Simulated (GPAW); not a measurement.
# Bands by layer and vacuum level of monolayer HfNCl, part 4 of 4

Aim: the bands that angle-resolved photoemission would see on monolayer HfNCl, and the vacuum level. Spin–orbit coupling is left out of the bands unless a step names it.

GPAW 26.7.0; DFT, PBEsol, PAW datasets of GPAW, plane waves, scalar-relativistic.

So far, gap on the k-mesh (eV): step 2 (the crystal that the slab is cut from) 2.25.

**4. Layer-resolved bands, DOS and potential (continued)**

Peaks of A(k,E) at the labelled points: for each region the eleven nearest the zero at most, each over 6 % of that point's highest, and the highest may be left out; weight and spread sum the levels within three half widths or 0.3 eV, so near peaks share levels. Peaks of the spectral function, the first 40 of 86 rows:

| point | weight on | E (eV) | A (1/eV) | weight near the peak | rms spread of levels (eV) |
| --- | --- | --- | --- | --- | --- |
| K | total | -4.54 | 6.558 | 2 | 0 |
| K | total | -3.68 | 7.994 | 3 | 0.059 |
| K | total | -3.1 | 6.428 | 2 | 0.023 |
| K | total | -2.24 | 6.55 | 2 | 0 |
| K | total | -1.32 | 6.511 | 2 | 0 |
| K | total | -0.14 | 3.266 | 1 | 0 |
| K | total | 2.3 | 3.236 | 1 | 0 |
| K | total | 3.5 | 3.236 | 1 | 0 |
| K | top | -4.54 | 2.097 | 0.641 | 0 |
| K | top | -3.68 | 3.054 | 0.955 | 0.027 |
| K | top | -3.1 | 2.788 | 0.885 | 0.023 |
| K | top | -2.24 | 1.359 | 0.408 | 0 |
| K | top | -1.32 | 1.039 | 0.316 | 0 |
| K | top | 2.3 | 0.331 | 0.101 | 0 |
| K | top | 3.5 | 0.47 | 0.144 | 0 |
| K | middle | -4.54 | 2.127 | 0.645 | 0 |
| K | middle | -3.8 | 3.08 | 1.046 | 0.045 |
| K | middle | -3.1 | 0.69 | 0.179 | 0.022 |
| K | middle | -2.24 | 3.638 | 1.125 | 0 |
| K | middle | -1.32 | 4.001 | 1.234 | 0 |
| K | middle | -0.14 | 2.919 | 0.904 | 0 |
| K | middle | 2.3 | 2.323 | 0.721 | 0 |
| K | middle | 3.5 | 1.965 | 0.609 | 0 |
| Γ | total | -3.98 | 8.019 | 3 | 0.06 |
| Γ | total | -3.54 | 5.174 | 3 | 0.09 |
| Γ | total | -3.38 | 7.361 | 3 | 0.09 |
| Γ | total | -2.32 | 3.43 | 1 | 0 |
| Γ | total | -1.32 | 12.05 | 4 | 0.025 |
| Γ | total | 0 | 3.287 | 1 | 0 |
| Γ | total | 3.4 | 6.56 | 2 | 0 |
| Γ | total | 3.82 | 3.668 | 1 | 0 |
| Γ | total | 4.56 | 6.867 | 3 | 0.118 |
| Γ | total | 4.78 | 4.148 | 3 | 0.118 |
| Γ | top | -4.06 | 1.158 | 0.468 | 0.063 |
| Γ | top | -4 | 1.151 | 0.468 | 0.063 |
| Γ | top | -3.56 | 1.583 | 0.69 | 0.093 |
| Γ | top | -3.38 | 1.248 | 0.69 | 0.093 |
| Γ | top | -2.32 | 1.088 | 0.318 | 0 |
| Γ | top | -1.32 | 5.047 | 1.679 | 0.025 |
| Γ | top | 0 | 0.61 | 0.18 | 0 |

The planar mean, electrostatic potential oscillates, so the rows of the table below give means over windows of 1 Å about each position, cut where the curve ends. Its maxima inside the range that stand out by 2 % of the span (Å: eV): 8.2: -1.29, 10.6: 1.34, 13.0: -1.29. Its minima: 7.5: -12.8, 9.6: -20.5, 11.6: -20.5, 13.7: -12.8.

From the valence-band maximum. Table of planar mean, electrostatic potential by z; means over each step:

| z (Å) | planar mean, electrostatic potential (eV) |
| --- | --- |
| 0 | 6.63 |
| 1 | 6.63 |
| 2 | 6.63 |
| 3 | 6.63 |
| 4 | 6.63 |
| 5 | 6.62 |
| 6 | 6.26 |
| 7 | -2.02 |
| 8 | -5.39 |
| 9 | -12.5 |
| 10 | -9.85 |
| 11 | -5.48 |
| 12 | -15.8 |
| 13 | -3.80 |
| 14 | -5.43 |
| 15 | 5.88 |
| 16 | 6.61 |
| 17 | 6.63 |
| 18 | 6.63 |
| 19 | 6.63 |
| 20 | 6.63 |
| 21 | 6.63 |

The DOS has structure finer than the step of the table below, so its rows give means over 0.5 eV, whole bins alone (the curve runs from -16.4 to 4.93 eV). Peaks (eV: height): -14.37: 9.63, -12.37: 7.00, -3.87: 10.4, -3.17: 8.75, -1.47: 7.68, -0.47: 5.17, 4.63: 4.89.

DOS against E, zero at the valence-band maximum; means over each step:

| E (eV) | DOS (states/eV/cell) |
| --- | --- |
| -16.0 | 0 |
| -15.5 | 0.0167 |
| -15.0 | 1.16 |
| -14.5 | 5.84 |
| -14.0 | 0.980 |
| -13.5 | 0.698 |
| -13.0 | 2.35 |
| -12.5 | 4.59 |
| -12.0 | 0.367 |
| -11.5 | 0 |
| -11.0 | 0 |
| -10.5 | 0 |
| -10.0 | 0 |
| -9.5 | 0 |
| -9.0 | 0 |
| -8.5 | 0 |
| -8.0 | 0 |
| -7.5 | 0 |
| -7.0 | 0 |
| -6.5 | 0 |
| -6.0 | 7.4e-4 |
| -5.5 | 0.652 |
| -5.0 | 1.90 |
| -4.5 | 2.46 |
| -4.0 | 7.72 |
| -3.5 | 6.38 |
| -3.0 | 5.97 |
| -2.5 | 4.19 |
| -2.0 | 5.89 |
| -1.5 | 6.12 |
| -1.0 | 2.22 |
| -0.5 | 3.53 |
| 0.0 | 0.971 |
| 0.5 | 8.0e-4 |
| 1.0 | 0 |
| 1.5 | 0 |
| 2.0 | 0.0242 |
| 2.5 | 0.486 |
| 3.0 | 0.743 |
| 3.5 | 3.19 |
| 4.0 | 3.29 |
| 4.5 | 3.64 |

Electrostatic potential energy averaged over the atom's compensation charge by atom:

| atom | electrostatic potential energy averaged over the atom's compensation charge (eV) |
| --- | --- |
| Cl1 | -191 |
| Hf2 | -94 |
| N3 | -183 |
| N4 | -183 |
| Hf5 | -94 |
| Cl6 | -191 |

States with weight above 0.08 nearest the zero at K of the zone, within the window kept, -5.5 to 4.9 eV (levels that the program groups as degenerate share a row):

| E (eV) | weight, total | weight, top | weight, middle |
| --- | --- | --- | --- |
| -4.54 | 2.00 | 0.64 | 0.65 |
| -3.80 | 1.00 | 0.05 | 0.89 |
| -3.67 | 2.00 | 0.91 | 0.16 |
| -3.13 | 1.00 | 0.45 | 0.07 |
| -3.08 | 1.00 | 0.44 | 0.11 |
| -2.25 | 2.00 | 0.41 | 1.12 |
| -1.32 | 2.00 | 0.32 | 1.23 |
| -0.14 | 1.00 | 0.03 | 0.90 |
| 2.30 | 1.00 | 0.10 | 0.72 |
| 3.49 | 1.00 | 0.14 | 0.61 |

States with weight above 0.08 nearest the zero at Γ of the zone, within the window kept, -5.5 to 4.9 eV (levels that the program groups as degenerate share a row):

| E (eV) | weight, total | weight, top | weight, middle |
| --- | --- | --- | --- |
| -4.10 | 1.00 | 0.24 | 0.45 |
| -3.97 | 2.00 | 0.22 | 1.46 |
| -3.56 | 1.00 | 0.41 | 0.16 |
| -3.37 | 2.00 | 0.28 | 1.32 |
| -2.32 | 1.00 | 0.32 | 0.33 |
| -1.35 | 2.00 | 0.81 | 0.35 |
| -1.30 | 2.00 | 0.86 | 0.27 |
| 0.00 | 1.00 | 0.18 | 0.58 |
| 3.39 | 2.00 | 0.44 | 0.99 |
| 3.82 | 1.00 | 0.19 | 0.57 |

States with weight above 0.08 nearest the zero at M of the zone, within the window kept, -5.5 to 4.9 eV (levels that the program groups as degenerate share a row):

| E (eV) | weight, total | weight, top | weight, middle |
| --- | --- | --- | --- |
| -3.67 | 1.00 | 0.33 | 0.29 |
| -3.03 | 1.00 | 0.14 | 0.70 |
| -2.73 | 1.00 | 0.40 | 0.18 |
| -2.68 | 1.00 | 0.16 | 0.60 |
| -2.41 | 1.00 | 0.49 | 0.01 |
| -2.22 | 1.00 | 0.39 | 0.21 |
| -1.33 | 1.00 | 0.18 | 0.61 |
| -0.65 | 1.00 | 0.03 | 0.90 |
| -0.53 | 1.00 | 0.14 | 0.66 |
| 3.50 | 1.00 | 0.11 | 0.72 |

The largest force component on a free atom is 0.031 eV/Å, a little over the usual target of 0.03 eV/Å.

**5. Summary of results**

```json
{"ionisation potential": "6.63 eV", "electron affinity (Kohn–Sham)": "4.34 eV"}
```

In words: The valence top of monolayer HfNCl lies 6.63 eV below the vacuum and the lowest empty level 4.34 eV. The gap on the path is indirect, from a point between Γ and M to K. The structure comes from a computed Materials Project entry, not from a measurement. The in-plane lattice is the parent's, not this functional's own, and band edges are sensitive to such strain. Spin–orbit coupling is left out, which matters for the heavy atoms here. The affinity uses the Kohn–Sham gap, which is too small, so the true affinity is lower and the true ionisation potential usually higher.

Measured cost of the runs behind these results (GPAW, PBEsol, HfNCl, 6 atoms, cutoff 500 eV), all on 4 MPI ranks of Intel Xeon 6975P-C (Granite Rapids), shared host:

| run | k-mesh | wall time |
| --- | --- | --- |
| SCF | 8×8×8 | 4.8 min |
| relaxation | 6×6×1 | 2 min |
| SCF and bands | 12×12×1 | 2.8 min |

[Logs are printed without paths, hosts, clocks, repeated set-up lines and the standing remarks that a program may print on its own settings, such as how far it seeks lower states.]

[Hosts, paths, dates, database ids (printed as entryN), source tags and the programs' standing remarks are cut or masked in the printed files.]

[Maps of the electrostatic potential energy from the unnamed code leave out the sawtooth potential of an applied field or a dipole correction, so their vacuum need not be flat; work functions include it.]
